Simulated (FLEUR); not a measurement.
Computed results, one entry a study.

```
! title: Collinear magnetic orders of CaNi5 with FLEUR
! method: PBE; all-electron FLAPW, Dirac cores, scalar-relativistic bands
! program: FLEUR MaX-R8.1
! settings of one run: kmax 3.71 1/bohr, gmax 11.1 1/bohr, muffin tin radii Ca: 2.8, Ni: 2.21 bohr, lmax Ca: [10, 8], Ni: [8, 6], hist occupations, smearing width 0.08 eV, mixer Anderson, mixing 0.05, max iterations 90, stop 2.00e-5 me/bohr³, collinear spin, 8×8×8 k-mesh, mesh matched on, starting moments 0 1 1 1 1 -1 μB
! cost: 5 runs, 15 min in all on 4 MPI ranks of Intel Xeon 6975P-C (Granite Rapids), shared host (the runs of this entry)
! notes: The run is spin-polarised, with a total moment of 1.93 μB a cell. Only 4 starts were tried; other patterns of signs, canted and longer-period orders were not.
! lowest state found: ferromagnetic (initial ferri ++++-)
! largest site spin moment: 0.443 μB
! next finished state: non-magnetic, 3.52 meV a seeded atom higher
! energy gained by spin polarisation: 3.53 meV a seeded atom
CELL_PARAMETERS angstrom
4.87494 0.00000 0.00000
-2.43747 4.22182 0.00000
0.00000 0.00000 3.89507
ATOMIC_POSITIONS crystal
Ca 0.00000 0.00000 0.00000
Ni 0.50000 0.00000 0.50000
Ni 0.50000 0.50000 0.50000
Ni 0.00000 0.50000 0.50000
Ni 0.33333 0.66667 0.00000
Ni 0.66667 0.33333 0.00000
```

[Logs and program files are shortened in this print: banners, set-up blocks, solver, clock and traceback lines can be left out without a mark of their own.]

[Logs are printed without paths, hosts, clocks, repeated set-up lines and the standing remarks that a program may print on its own settings, such as how far it seeks lower states.]

[Hosts, paths, dates, database ids (printed as entryN), source tags and the programs' standing remarks are cut or masked in the printed files.]

[Where a cell is said to come from a database of computed structures, the database is the Materials Project.]
